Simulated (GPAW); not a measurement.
# MnH2O2 (P1): the O K absorption edge, part 2 of 3

What does one-electron theory with a core hole give for the O K edge of MnH2O2 (P1)?

GPAW 26.7.0; X-ray absorption from dipole matrix elements to empty bands, plane-wave PAW LDA.

So far. Step 2 (The field without a hole): The mesh shows a gap of only 0.20 eV, so the system is treated as a metal and the core electron is put at the Fermi level (neutral cell).

### Step 4. Spectrum with XCH, O atom 2

The holes are 5.8 Å apart. In GPAW the data set carries the hole's charge, so charge=0 means a charged cell and charge=-1 a neutral one. The excited electron is kept in the cell, where it fills the lowest empty states and screens the hole. After the field has converged, empty bands are computed with the density fixed and the dipole matrix elements are summed.

The absorber has 1 H at 0.97 Å, 1 Mn at 2.20 Å, 1 Mn at 2.25 Å and 1 Mn at 2.27 Å (distorted tetrahedral, site symmetry 1).

File xas.py:

```python
import numpy as np
from ase import Atoms
from ase.parallel import parprint, paropen
from gpaw import GPAW, PW, FermiDirac, Mixer, MixerDif, setup_paths
from gpaw.test import gen
setup_paths.insert(0, '.')
gen('O', name='fch1s', xcname='LDA', corehole=(1, 0, 1), write_xml=True)
from gpaw.mpi import world
world.barrier()

atoms = Atoms('Mn3O6H6',
    cell=[[-1.866775, 2.26323, -4.957896],
     [5.052897, 2.925452, 0],
     [5.05743, -2.925452, 0]],
    scaled_positions=[[0.9769, 0.32774733, 0.29878833],
     [0.9769, 0.66108067, 0.63212167],
     [0.9769, 0.994414, 0.965455],
     [0.198888, 0.62550467, 0.41838467],
     [0.198888, 0.958838, 0.751718],
     [0.198888, 0.29217133, 0.08505133],
     [0.760791, 0.701315, 0.842103],
     [0.760791, 0.03464833, 0.17543633],
     [0.760791, 0.36798167, 0.50876967],
     [0.384032, 0.55655167, 0.49126567],
     [0.384032, 0.889885, 0.824599],
     [0.384032, 0.22321833, 0.15793233],
     [0.568995, 0.72114767, 0.70880867],
     [0.568995, 0.054481, 0.042142],
     [0.568995, 0.38781433, 0.37547533]],
    magmoms=[4.0, 4.0, 4.0, 0.0, 0.0, 0.0, 0.0, 0.0, 0.0, 0.0, 0.0, 0.0, 0.0, 0.0, 0.0],
    pbc=True)
atoms.calc = calc = GPAW(legacy_gpaw=True, mode=PW(500, force_complex_dtype=True), xc='LDA', setups={3: 'fch1s'},
    kpts={'size': (3, 3, 4), 'gamma': True}, occupations=FermiDirac(0.1),
    charge=-1, mixer=MixerDif(0.05, 8, 50), maxiter=150,
    convergence={'density': 0.0001, 'eigenstates': 1e-6}, txt='scf.txt')
energy = atoms.get_potential_energy() + calc.get_reference_energy()
ef = calc.get_fermi_level()
out = dict(energy=energy, fermi=ef, forces=atoms.get_forces().tolist(), magmoms=atoms.get_magnetic_moments().tolist())
parprint(f'all-electron energy {energy:.4f} eV, Fermi level {ef:.4f} eV')
ev = np.array([[calc.get_eigenvalues(k, s) for k in range(len(calc.get_ibz_k_points()))] for s in range(calc.get_number_of_spins())])
out['homo'], out['lumo'], out['counts'] = ev[ev < ef].max(), ev[ev > ef].min(), sorted(set((ev < ef).sum((0, 2)).tolist()))
out['filled'] = (ev[:, 0] < ef).sum(1).tolist()

from ase.units import Ha
from gpaw.xas import dipole_matrix_elements
nb = int(calc.get_number_of_electrons() / 2) + 105
top, nb = nb, nb + 8 + nb // 12
nscf = calc.fixed_density(kpts={'size': (4, 4, 5), 'gamma': True}, nbands=nb,
    convergence={'bands': top, 'eigenstates': 5e-3}, maxiter=60, txt='nscf.txt')
cell = atoms.cell.array
ops = [cell.T @ U.T @ np.linalg.inv(cell.T) for U in nscf.wfs.kd.symmetry.op_scc]
E = np.arange(-6, 34, 0.1)
fwhm = np.interp(E, [4, 25], [0.9, 3.5])
Y, X, zero, highest = 0, 0, 1e9, 1e9
for spin in range(nscf.get_number_of_spins()):
    wfs = nscf.wfs
    mine = wfs.bd.get_slice()  # this rank's bands
    A = dipole_matrix_elements(wfs.setups[3])
    eps = np.zeros((wfs.kd.nibzkpts, nb))
    d = np.zeros((3, A.shape[1], wfs.kd.nibzkpts, nb), complex)
    for kpt in wfs.kpt_u:
        if kpt.s == spin and 3 in kpt.P_ani:
            eps[kpt.k, mine] = kpt.eps_n * Ha
            d[:, :, kpt.k, mine] = (kpt.weight * wfs.nspins / 2) ** 0.5 * np.inner(A, kpt.P_ani[3])
    world.sum(eps)
    world.sum(d)
    T = np.einsum('amkn,bmkn->abkn', d, d.conj()).real
    T = sum(np.einsum('ai,ijkn,bj->abkn', R, T, R) for R in ops) / len(ops)
    empty = eps > ef
    zero, highest = min(zero, eps[empty].min()), min(highest, eps[:, top - 1].min())
    lines = [(eps, T, empty)] if spin == 0 else lines + [(eps, T, empty)]
for eps, T, empty in lines:
    f = np.einsum('aakn->akn', T).reshape(3, -1)
    x = eps.ravel() - zero
    w = np.interp(x, E, fwhm) / 2.35482
    g = np.exp(-0.5 * ((E[:, None] - x) / w) ** 2) / (w * (2 * np.pi) ** 0.5)
    Y = Y + (f * empty.ravel()) @ g.T
    X = X + (f * ~empty.ravel()) @ g.T
out.update(E=E.round(2).tolist(), xas=Y.tolist(), xes=X.tolist(), zero=zero, valid=highest - zero, nk=len(eps), nb=nb)
for i in range(0, len(E), 10):
    parprint(f'{E[i]:7.2f}', *(f'{v:10.3e}' for v in Y[:, i]))
import json
with paropen('out.json', 'w') as f:
    json.dump(out, f)
```

Run with:

```
$ OMP_NUM_THREADS=1 mpirun -n 4 gpaw python xas.py
```

Numbers of over 12 decimals in the logs are rounded to 6 here.

The program printed:

```text
Input parameters:
  charge: -1
  convergence: {density: 0.0001,
                eigenstates: 1e-06}
  kpts: {gamma: True,
         size: (3, 3, 4)}
  maxiter: 150
  mixer: {backend: pulay,
          beta: 0.05,
          method: difference,
          nmaxold: 8,
          weight: 50}
  mode: {ecut: 500.0,
         force_complex_dtype: True,
         name: pw}
  occupations: {fixmagmom: False,
                name: fermi-dirac,
                width: 0.1}
  setups: {3: fch1s}

Initialize ...

[... PAW data sets ...]

Reference energy: -106055.971357  # eV

Spin-polarized calculation.
Initial magnetic moment: 12.000000

[... convergence settings ...]
Symmetries present (total): 1
  [... symmetry matrices ...]

36 k-points: 3 x 3 x 4 Monkhorst-Pack grid + [0.000000,0.000000,1/8]
19 k-points in the irreducible part of the Brillouin zone
       k-points in crystal coordinates                weights
   0:     0.00000000    0.00000000    0.00000000          1/36
   1:     0.00000000    0.00000000    0.25000000          2/36
   2:     0.00000000    0.00000000    0.50000000          1/36
   3:     0.00000000    0.33333333   -0.25000000          2/36
   4:     0.00000000    0.33333333    0.00000000          2/36
   5:     0.00000000    0.33333333    0.25000000          2/36
   6:     0.00000000    0.33333333    0.50000000          2/36
   7:     0.33333333   -0.33333333   -0.25000000          2/36
   8:     0.33333333   -0.33333333    0.00000000          2/36
   9:     0.33333333   -0.33333333    0.25000000          2/36
          ...
  18:     0.33333333    0.33333333    0.50000000          2/36

Wave functions: Plane wave expansion
  Cutoff energy: 500.000 eV
  Number of coefficients (min, max): 3710, 3743
  Pulay-stress correction: 0.000000 eV/Ang^3 (de/decut=0.000000)
  Using FFTW library
  Wavefunction extrapolation:
    Improved wavefunction reuse through dual PAW basis

Occupation numbers: Fermi-Dirac:
  width: 0.1000  # eV

Eigensolver
   Davidson(niter=2)

Densities:
  Coarse grid: 30*32*32 grid
  Fine grid: 60*64*64 grid
  Total Charge: 0.000000

Density mixing:
  Method: difference
  Backend: pulay
  Linear mixing parameter: 0.05
  old densities: 8
  Width of damping distribution: 1.1
  Damping of long wavelength oscillations: 50

[... Hamiltonian set-up ...]
Number of atoms: 15
Number of atomic orbitals: 69
Number of bands in calculation: 64
Number of valence electrons: 88
Bands to converge: occupied

... initialized

Initializing position-dependent things.

Density initialized from atomic densities
Creating initial wave functions:
  64 bands from LCAO basis set

            O        O       O

            H       H       H
       H        H       H
        O       O        O
             Mn      Mn      Mn

Atomic positions and initial magnetic moments

Positions:
   0 Mn     1.343522    2.295668   -4.843369    ( 0.0000,  0.0000,  4.0000)
   1 Mn     4.713631    2.295668   -4.843369    ( 0.0000,  0.0000,  4.0000)
   2 Mn     8.083740    2.295668   -4.843369    ( 0.0000,  0.0000,  4.0000)
   3 O      4.905283    1.056049   -0.986066    ( 0.0000,  0.0000,  0.0000)
   4 O      8.275392    1.056049   -0.986066    ( 0.0000,  0.0000,  0.0000)
   5 O      1.535174    1.056049   -0.986066    ( 0.0000,  0.0000,  0.0000)
   6 O      6.382324    1.309976   -3.771923    ( 0.0000,  0.0000,  0.0000)
[...]
12 H      6.166449    1.323864   -2.821018    ( 0.0000,  0.0000,  0.0000)
  13 H     -0.573769    1.323864   -2.821018    ( 0.0000,  0.0000,  0.0000)
  14 H      2.796340    1.323864   -2.821018    ( 0.0000,  0.0000,  0.0000)

Unit cell:
           periodic     x           y           z      points  spacing
  1. axis:    yes   -1.866775    2.263230   -4.957896    30     0.1653
  2. axis:    yes    5.052897    2.925452    0.000000    32     0.1549
[...]
iter:  13  -123.731481c  -4.15  -3.04    +14.5020
iter:  14  -123.730849c  -5.02  -3.32    +14.5036
iter:  15  -123.730608c  -5.40  -3.44    +14.5057
iter:  16  -123.730496c  -5.83  -3.77    +14.5055
iter:  17  -123.730365c  -6.08c -3.91    +14.5052
iter:  18  -123.730378c  -6.93c -4.19c   +14.5054

Converged after 18 iterations.

Dipole moment: (-5.355004, 4.758482, -6.019466) |e|*Ang

Total magnetic moment: (0.000000, 0.000000, 14.505358)
Local magnetic moments:
   0 Mn ( 0.000000,  0.000000,  4.274465)
   1 Mn ( 0.000000,  0.000000,  4.284660)
   2 Mn ( 0.000000,  0.000000,  4.288557)
   3 O  ( 0.000000,  0.000000, -0.109636)
   4 O  ( 0.000000,  0.000000,  0.067199)
   5 O  ( 0.000000,  0.000000,  0.067323)
   6 O  ( 0.000000,  0.000000,  0.074685)
   7 O  ( 0.000000,  0.000000,  0.077918)
   8 O  ( 0.000000,  0.000000,  0.076012)
   9 H  ( 0.000000,  0.000000,  0.014204)
  10 H  ( 0.000000,  0.000000,  0.004407)
  11 H  ( 0.000000,  0.000000,  0.004432)
  12 H  ( 0.000000,  0.000000,  0.004175)
  13 H  ( 0.000000,  0.000000,  0.004511)
  14 H  ( 0.000000,  0.000000,  0.004367)

Energy contributions relative to reference atoms: (reference = -106055.971357)

Kinetic:       +107.085157
Potential:     -106.474654
External:        +0.000000
XC:            -124.663681
Entropy (-ST):   -0.117981
Local:           +0.381791
SIC:             +0.000000
--------------------------
Free energy:   -123.789369
Extrapolated:  -123.730378

Spin contamination: 1.444354 electrons
Showing only first 2 kpts
                      Up                     Down
 Kpt  Band  Eigenvalues  Occupancy  Eigenvalues  Occupancy
  0    42      1.91883    1.00000      5.59473    0.00024
  0    43      1.92911    1.00000      5.62544    0.00018
  0    44      1.94512    1.00000      5.65801    0.00013
  0    45      2.83077    1.00000      5.68457    0.00010

  1    42      1.94582    1.00000      5.55592    0.00035
  1    43      1.97195    1.00000      5.63014    0.00017
  1    44      1.99327    1.00000      5.83659    0.00002
  1    45      2.72802    1.00000      5.87902    0.00001

Fermi level: 4.76069

No gap
No difference between direct/indirect transitions

Forces in eV/Ang:
  0 Mn   -1.24333   -0.70277    0.80329
  1 Mn    1.05328   -0.62080    0.97116
  2 Mn    0.00235    1.48612    0.96735
  3 O     0.37252   -0.07805    0.45966
  4 O     0.12152    0.03004    1.05130
  5 O     0.04867    0.06657    1.04378
  6 O     0.25196   -0.16051   -1.35606
[...]
12 H     0.20743    0.05620    0.37609
 13 H    -0.07083   -0.02916    0.57997
 14 H    -0.08753    0.06990    0.63336
Scalar-relativistic atomic LDA calculation for O (Oxygen, Z=8)
Core hole in 1s state (1s occupation: 1.0)
300 radial gridpoints.
|------------------------------------------------|
|------------------------------------------------|
[... the atom generator's iteration count ...]

Energy contributions:
-------------------------
Kinetic:      +54.046737
XC:            -5.876031
Potential:   -102.458324
-------------------------
Total:        -54.287618

state      eigenvalue         ekin         rmax
-----------------------------------------------
1s^1.0 :   -21.731873    30.611423        0.127
2s^2.0 :    -1.594915     4.066245        0.801
2p^4.0 :    -1.067100     3.825706        0.682
-----------------------------------------------
(units: Bohr and Hartree)

Generating PAW setup
Kinetic energy of the core from tauc = 30.636371
Cutoffs:
rc(s)=1.300
rc(p)=1.130
rc(d)=1.170
rc(vbar)=1.300
rc(comp)=1.260
rc(nct)=1.300

Kinetic energy of the core states: 30.611423
Charge: 1.0
Core electrons: 1.0
Valence electrons: 6.0
Pseudo-core charge: 0.000198
Shape function alpha=6.299
Pseudo-electron charge 5.280306
state    eigenvalue         norm
--------------------------------
2s(2) :    -1.594915     1.065643
*s    :    -0.594915
2p(4) :    -1.067100     0.787205
*p    :    -0.067100
*d    :     0.000000
--------------------------------

Diagonalizing with gridspacing h=0.050

state   all-electron     PAW
-------------------------------
2s:      -1.594915    -1.596334
2p:      -1.067100    -1.073375
*d:                   -0.060686
*f:                   -0.013559
-------------------------------
all-electron energy -106179.7017 eV, Fermi level 4.7607 eV
  -6.00  3.344e-60  1.321e-60  5.939e-59
  -5.00  9.263e-44  3.711e-44  1.492e-42
  -4.00  2.896e-30  1.167e-30  4.116e-29
  -3.00  1.059e-19  4.245e-20  1.268e-18
  -2.00  4.818e-12  1.931e-12  4.497e-11
  -1.00  3.161e-07  1.375e-07  1.990e-06
  -0.00  5.507e-05  3.279e-05  1.531e-04
[...]
31.00  8.372e-05  9.369e-05  1.095e-04
  32.00  8.820e-05  9.406e-05  1.031e-04
  33.00  8.918e-05  9.013e-05  9.810e-05
```

Elapsed: 3 min, on 4 MPI ranks of Intel Xeon Platinum 8488C (Sapphire Rapids), shared host; peak memory 0.71 GiB.

The O K spectrum, O atom 2, excited-electron core hole (neutral cell) (energy from the lowest empty level; intensity scaled to a mean of 1 over the first 20 eV; polarised curves are means over the symmetry-equivalent atoms):

| E (eV) | isotropic | ε ∥ x | ε ∥ y | ε ∥ z |
| --- | --- | --- | --- | --- |
| -2.0 | 0.00 | 0.00 | 0.00 | 0.00 |
| -1.5 | 0.00 | 0.00 | 0.00 | 0.00 |
| -1.0 | 0.01 | 0.00 | 0.00 | 0.01 |
| -0.5 | 0.12 | 0.06 | 0.03 | 0.27 |
| 0.0 | 0.59 | 0.40 | 0.24 | 1.12 |
| 0.5 | 1.04 | 0.90 | 0.64 | 1.58 |
| 1.0 | 1.07 | 0.90 | 0.69 | 1.62 |
| 1.5 | 1.27 | 1.10 | 0.96 | 1.75 |
| 2.0 | 1.77 | 1.48 | 1.33 | 2.50 |
| 2.5 | 1.85 | 1.40 | 0.95 | 3.20 |
| 3.0 | 1.53 | 1.22 | 0.68 | 2.70 |
| 3.5 | 1.21 | 1.16 | 0.70 | 1.78 |
| 4.0 | 1.42 | 1.24 | 1.25 | 1.78 |
| 4.5 | 1.86 | 1.39 | 1.88 | 2.30 |
| 5.0 | 2.15 | 1.80 | 1.93 | 2.72 |
| 5.5 | 2.05 | 1.91 | 1.70 | 2.55 |
| 6.0 | 1.74 | 1.61 | 1.53 | 2.07 |
| 6.5 | 1.35 | 1.21 | 1.32 | 1.51 |
| 7.0 | 1.01 | 0.87 | 1.07 | 1.09 |
| 7.5 | 0.84 | 0.70 | 0.86 | 0.97 |
| 8.0 | 0.82 | 0.68 | 0.74 | 1.04 |
| 8.5 | 0.82 | 0.71 | 0.68 | 1.08 |
| 9.0 | 0.77 | 0.69 | 0.62 | 1.00 |
| 9.5 | 0.67 | 0.63 | 0.55 | 0.82 |
| 10.0 | 0.57 | 0.57 | 0.50 | 0.64 |
| 10.5 | 0.53 | 0.57 | 0.52 | 0.50 |
| 11.0 | 0.56 | 0.64 | 0.60 | 0.44 |
| 11.5 | 0.62 | 0.71 | 0.70 | 0.45 |
| 12.0 | 0.68 | 0.75 | 0.76 | 0.52 |
| 12.5 | 0.70 | 0.72 | 0.73 | 0.64 |
| 13.0 | 0.69 | 0.65 | 0.64 | 0.78 |
| 13.5 | 0.67 | 0.55 | 0.54 | 0.92 |
| 14.0 | 0.67 | 0.47 | 0.47 | 1.06 |
| 14.5 | 0.68 | 0.42 | 0.44 | 1.18 |
| 15.0 | 0.71 | 0.42 | 0.45 | 1.27 |
| 15.5 | 0.74 | 0.44 | 0.49 | 1.29 |
| 16.0 | 0.75 | 0.48 | 0.52 | 1.24 |
| 16.5 | 0.74 | 0.52 | 0.56 | 1.15 |
| 17.0 | 0.73 | 0.57 | 0.59 | 1.04 |
| 17.5 | 0.73 | 0.62 | 0.62 | 0.95 |
| 18.0 | 0.75 | 0.69 | 0.67 | 0.89 |
| 18.5 | 0.77 | 0.75 | 0.72 | 0.84 |
| 19.0 | 0.80 | 0.82 | 0.79 | 0.79 |
| 19.5 | 0.83 | 0.88 | 0.85 | 0.75 |
| 20.0 | 0.85 | 0.93 | 0.91 | 0.71 |
| 20.5 | 0.87 | 0.98 | 0.95 | 0.67 |
| 21.0 | 0.89 | 1.04 | 0.97 | 0.64 |
| 21.5 | 0.90 | 1.10 | 0.99 | 0.62 |
| 22.0 | 0.92 | 1.15 | 1.00 | 0.61 |
| 22.5 | 0.93 | 1.18 | 1.01 | 0.60 |
| 23.0 | 0.93 | 1.18 | 1.02 | 0.60 |
| 23.5 | 0.92 | 1.15 | 1.01 | 0.61 |
| 24.0 | 0.91 | 1.10 | 1.00 | 0.63 |
| 24.5 | 0.89 | 1.04 | 0.97 | 0.65 |
| 25.0 | 0.86 | 0.97 | 0.93 | 0.68 |
| 25.5 | 0.83 | 0.90 | 0.88 | 0.71 |
| 26.0 | 0.79 | 0.82 | 0.83 | 0.74 |
| 26.5 | 0.76 | 0.74 | 0.77 | 0.76 |
| 27.0 | 0.72 | 0.68 | 0.71 | 0.78 |
| 27.5 | 0.70 | 0.62 | 0.66 | 0.80 |
| 28.0 | 0.68 | 0.58 | 0.63 | 0.82 |
| 28.5 | 0.67 | 0.56 | 0.62 | 0.83 |
| 29.0 | 0.67 | 0.55 | 0.62 | 0.84 |
| 29.5 | 0.68 | 0.56 | 0.63 | 0.84 |
| 30.0 | 0.68 | 0.57 | 0.65 | 0.83 |
| 30.5 | 0.69 | 0.59 | 0.67 | 0.82 |
| 31.0 | 0.70 | 0.61 | 0.68 | 0.80 |
| 31.5 | 0.70 | 0.63 | 0.69 | 0.77 |
| 32.0 | 0.69 | 0.64 | 0.69 | 0.75 |

Main maxima below 24 eV (height): 2.4 eV (1.87), 5.1 eV (2.16) and 22.8 eV (0.93). A K edge sees empty p states; the first features are O p mixed into the empty d states of the Mn neighbours, and the broad ones above probably into the cations' higher empty bands.

The total-energy difference is 527.26 eV. The functional leaves an error in such absolute values: in the free atom LDA prices this hole 4.1 eV below PBE (computed apart), and PBE is itself good to a few eV.

### Step 5. Spectrum with XCH, O atom 3

The holes are 5.8 Å apart. The excited electron is kept in the cell, where it fills the lowest empty states and screens the hole. After the field has converged, empty bands are computed with the density fixed and the dipole matrix elements are summed.

The absorber has 1 H at 0.98 Å, 2 Mn at 2.21 Å and 1 Mn at 2.24 Å (distorted tetrahedral, site symmetry 1).

xas.py: that of step 4 with these lines changed.

```diff
@@ -31,3 +31,3 @@
     pbc=True)
-atoms.calc = calc = GPAW(legacy_gpaw=True, mode=PW(500, force_complex_dtype=True), xc='LDA', setups={3: 'fch1s'},
+atoms.calc = calc = GPAW(legacy_gpaw=True, mode=PW(500, force_complex_dtype=True), xc='LDA', setups={6: 'fch1s'},
     kpts={'size': (3, 3, 4), 'gamma': True}, occupations=FermiDirac(0.1),
@@ -57,3 +57,3 @@
     mine = wfs.bd.get_slice()  # this rank's bands
-    A = dipole_matrix_elements(wfs.setups[3])
+    A = dipole_matrix_elements(wfs.setups[6])
     eps = np.zeros((wfs.kd.nibzkpts, nb))
@@ -61,5 +61,5 @@
     for kpt in wfs.kpt_u:
-        if kpt.s == spin and 3 in kpt.P_ani:
+        if kpt.s == spin and 6 in kpt.P_ani:
             eps[kpt.k, mine] = kpt.eps_n * Ha
-            d[:, :, kpt.k, mine] = (kpt.weight * wfs.nspins / 2) ** 0.5 * np.inner(A, kpt.P_ani[3])
+            d[:, :, kpt.k, mine] = (kpt.weight * wfs.nspins / 2) ** 0.5 * np.inner(A, kpt.P_ani[6])
     world.sum(eps)
```

The program printed:

```text
Input parameters:
  charge: -1
  convergence: {density: 0.0001,
                eigenstates: 1e-06}
  kpts: {gamma: True,
         size: (3, 3, 4)}
  maxiter: 150
  mixer: {backend: pulay,
          beta: 0.05,
          method: difference,
          nmaxold: 8,
          weight: 50}
  mode: {ecut: 500.0,
         force_complex_dtype: True,
         name: pw}
  occupations: {fixmagmom: False,
[...]
2s:      -1.594915    -1.596334
2p:      -1.067100    -1.073375
*d:                   -0.060686
*f:                   -0.013559
-------------------------------
all-electron energy -106179.6965 eV, Fermi level 4.7785 eV
  -6.00  5.884e-60  1.744e-60  4.096e-59
  -5.00  1.440e-43  4.660e-44  1.037e-42
  -4.00  3.900e-30  1.405e-30  2.883e-29
  -3.00  1.210e-19  4.986e-20  9.003e-19
[...]
32.00  8.870e-05  9.331e-05  9.903e-05
  33.00  9.077e-05  9.100e-05  9.367e-05
[key lines of the parts left out:]
Converged after 18 iterations.
Dipole moment: (-5.167275, 5.019146, -6.859420) |e|*Ang
Free energy:   -123.784893
Fermi level: 4.77849
```

The job ended after 3 min (4 MPI ranks; peak memory 0.71 GiB).

The O K spectrum, O atom 3, excited-electron core hole (neutral cell) (energy from the lowest empty level; intensity scaled to a mean of 1 over the first 20 eV; polarised curves are means over the symmetry-equivalent atoms):

| E (eV) | isotropic | ε ∥ x | ε ∥ y | ε ∥ z |
| --- | --- | --- | --- | --- |
| -2.0 | 0.00 | 0.00 | 0.00 | 0.00 |
| -1.4 | 0.00 | 0.00 | 0.00 | 0.00 |
| -0.8 | 0.02 | 0.01 | 0.01 | 0.05 |
| -0.2 | 0.32 | 0.18 | 0.13 | 0.66 |
| 0.4 | 0.94 | 0.73 | 0.60 | 1.50 |
| 1.0 | 1.01 | 0.85 | 0.69 | 1.49 |
| 1.6 | 1.38 | 1.27 | 1.10 | 1.77 |
| 2.2 | 1.71 | 1.31 | 1.18 | 2.65 |
| 2.8 | 1.60 | 1.06 | 0.79 | 2.95 |
| 3.4 | 1.31 | 1.09 | 0.68 | 2.15 |
| 4.0 | 1.50 | 1.21 | 1.22 | 2.06 |
| 4.6 | 1.95 | 1.34 | 1.87 | 2.65 |
| 5.2 | 2.22 | 1.82 | 1.77 | 3.06 |
| 5.8 | 1.94 | 1.68 | 1.58 | 2.55 |
| 6.4 | 1.43 | 1.23 | 1.38 | 1.70 |
| 7.0 | 1.02 | 0.87 | 1.08 | 1.10 |
| 7.6 | 0.87 | 0.72 | 0.84 | 1.03 |
| 8.2 | 0.87 | 0.74 | 0.72 | 1.15 |
| 8.8 | 0.82 | 0.73 | 0.64 | 1.10 |
| 9.4 | 0.69 | 0.64 | 0.54 | 0.88 |
| 10.0 | 0.56 | 0.56 | 0.48 | 0.64 |
| 10.6 | 0.53 | 0.57 | 0.53 | 0.49 |
| 11.2 | 0.57 | 0.65 | 0.64 | 0.42 |
| 11.8 | 0.62 | 0.70 | 0.73 | 0.44 |
| 12.4 | 0.64 | 0.66 | 0.72 | 0.54 |
| 13.0 | 0.63 | 0.57 | 0.62 | 0.71 |
| 13.6 | 0.63 | 0.47 | 0.50 | 0.90 |
| 14.2 | 0.65 | 0.43 | 0.44 | 1.08 |
| 14.8 | 0.70 | 0.45 | 0.45 | 1.20 |
| 15.4 | 0.74 | 0.51 | 0.48 | 1.23 |
| 16.0 | 0.76 | 0.60 | 0.52 | 1.15 |
| 16.6 | 0.76 | 0.67 | 0.57 | 1.04 |
| 17.2 | 0.77 | 0.74 | 0.62 | 0.95 |
| 17.8 | 0.79 | 0.80 | 0.67 | 0.90 |
| 18.4 | 0.82 | 0.85 | 0.74 | 0.86 |
| 19.0 | 0.83 | 0.87 | 0.80 | 0.81 |
| 19.6 | 0.83 | 0.87 | 0.87 | 0.75 |
| 20.2 | 0.82 | 0.87 | 0.91 | 0.68 |
| 20.8 | 0.82 | 0.89 | 0.95 | 0.63 |
| 21.4 | 0.83 | 0.92 | 0.97 | 0.60 |
| 22.0 | 0.84 | 0.97 | 0.99 | 0.58 |
| 22.6 | 0.86 | 1.00 | 1.00 | 0.58 |
| 23.2 | 0.87 | 1.01 | 1.01 | 0.60 |
| 23.8 | 0.88 | 1.00 | 1.00 | 0.63 |
| 24.4 | 0.87 | 0.97 | 0.97 | 0.67 |
| 25.0 | 0.86 | 0.93 | 0.93 | 0.73 |
| 25.6 | 0.84 | 0.88 | 0.86 | 0.77 |
| 26.2 | 0.81 | 0.81 | 0.79 | 0.81 |
| 26.8 | 0.77 | 0.74 | 0.72 | 0.84 |
| 27.4 | 0.73 | 0.67 | 0.67 | 0.86 |
| 28.0 | 0.71 | 0.62 | 0.63 | 0.88 |
| 28.6 | 0.69 | 0.58 | 0.61 | 0.88 |
| 29.2 | 0.68 | 0.55 | 0.61 | 0.87 |
| 29.8 | 0.67 | 0.55 | 0.62 | 0.84 |
| 30.4 | 0.67 | 0.57 | 0.64 | 0.81 |
| 31.0 | 0.68 | 0.60 | 0.66 | 0.77 |
| 31.6 | 0.68 | 0.63 | 0.67 | 0.74 |

Main maxima below 24 eV (height): 2.2 eV (1.71), 5.2 eV (2.22) and 23.9 eV (0.88). 

The total-energy difference is 527.26 eV.

[end of part 2 of 3]

[Banner, clock and machine lines of the logs are left out without a mark of their own.]

[Logs are printed without paths, hosts, clocks, repeated set-up lines and the standing remarks that a program may print on its own settings, such as how far it seeks lower states.]

[Hosts, paths, dates, database ids (printed as entryN), source tags and the programs' standing remarks are cut or masked in the printed files.]

[Lists of maxima count a maximum above −3 eV only where it reaches 4 % of the highest in the window and stands out from its surroundings by 2 % of it (1.5 % where it reaches 55 %); shoulders and weaker maxima are passed over, and of the rest the first, up to two pre-edge ones and the few strongest are named.]
